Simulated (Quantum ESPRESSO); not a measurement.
# Calculated records

```cif
data_mgb2
_symmetry_space_group_name_H-M 'P6/mmm'
_symmetry_Int_Tables_number 191
_cell_length_a 3.0345
_cell_length_b 3.0345
_cell_length_c 3.4675
_cell_angle_alpha 90.000
_cell_angle_beta 90.000
_cell_angle_gamma 120.000
_cell_volume 27.65
loop_
_atom_site_label
_atom_site_type_symbol
_atom_site_symmetry_multiplicity
_atom_site_Wyckoff_symbol
_atom_site_fract_x
_atom_site_fract_y
_atom_site_fract_z
_atom_site_occupancy
Mg1 Mg 1 a 0.00000 0.00000 0.00000 1
B1 B 2 d 0.33333 0.66667 0.50000 1
_calc_subject 'λ and ρ(T) of MgB2 (P6/mmm) from pw.x, ph.x and EPW'
_calc_method 'DFT LDA, scalar-relativistic, plane waves, PseudoDojo 0.4.1 norm-conserving pseudopotentials'
_calc_program 'Quantum ESPRESSO 7.5'
_calc_settings_of_one_run 'cutoff 1142.9 eV, cold occupations, smearing width 0.2721 eV, n Wannier 12, projections Mg: s;p, B: s;p, frozen window top 5 eV over the Fermi level, coarse k mesh 9×9×6, 3×3×2 q-mesh, 9×9×6 k-mesh, fine q mesh 19×19×15, fine mesh 38×38×30, delta width 0 eV; 0 is adaptive, window 0.32 eV, temperatures (150, 200, 273, 300, 400, 500) K'
_calc_cost '14 runs, 63 min in all on 8 MPI ranks of Arm Neoverse V2, shared host (the runs of this entry)'
_calc_notes 'N(E_F) runs from 0.35 to 0.38 states/eV a spin over these sums; λ is quoted for fine k 32×32×24, q 16×16×12, width 0.1 eV, and it is not converged. Between 150 and 500 K the resistivity rises by a factor of 1.98, against 3.33 for a straight line through the origin; phonon scattering should fall faster than that line on cooling, so the temperature dependence is not converged. The q mesh of ph.x (3×3×2), the k mesh and smearing of the ground state (9×9×6) and EPW’s coarse k mesh (9×9×6) were not varied. Only scattering by harmonic phonons counts; impurities, grain boundaries and thermal expansion are left out, and μ* is typed.'
_calc_wannier_functions_band_error '12 functions; 3 meV r.m.s.'
_calc_coupling_constant_lambda_fine_k_32x32x24_q_16x16x12_width_0p1_ev_window_0p41_ev '0.745'
_calc_omega_log '54.3 meV'
_calc_tc_at_mu_star_0p13_allen_dynes '21 K'
_calc_resistivity_at_300_k_20x20x14 '11.5 μΩ cm'
_calc_resistivity_at_300_k_26x26x20 '14.2 μΩ cm'
_calc_resistivity_at_300_k_32x32x24 '11.4 μΩ cm'
_calc_resistivity_at_300_k_38x38x30 '11.4 μΩ cm'
```

[The logs of pw.x and epw.x are selected lines.]

[Logs are printed without paths, hosts, clocks, repeated set-up lines and the standing remarks that a program may print on its own settings, such as how far it seeks lower states.]

[Hosts, paths, dates, database ids (printed as entryN), source tags and the programs' standing remarks are cut or masked in the printed files.]
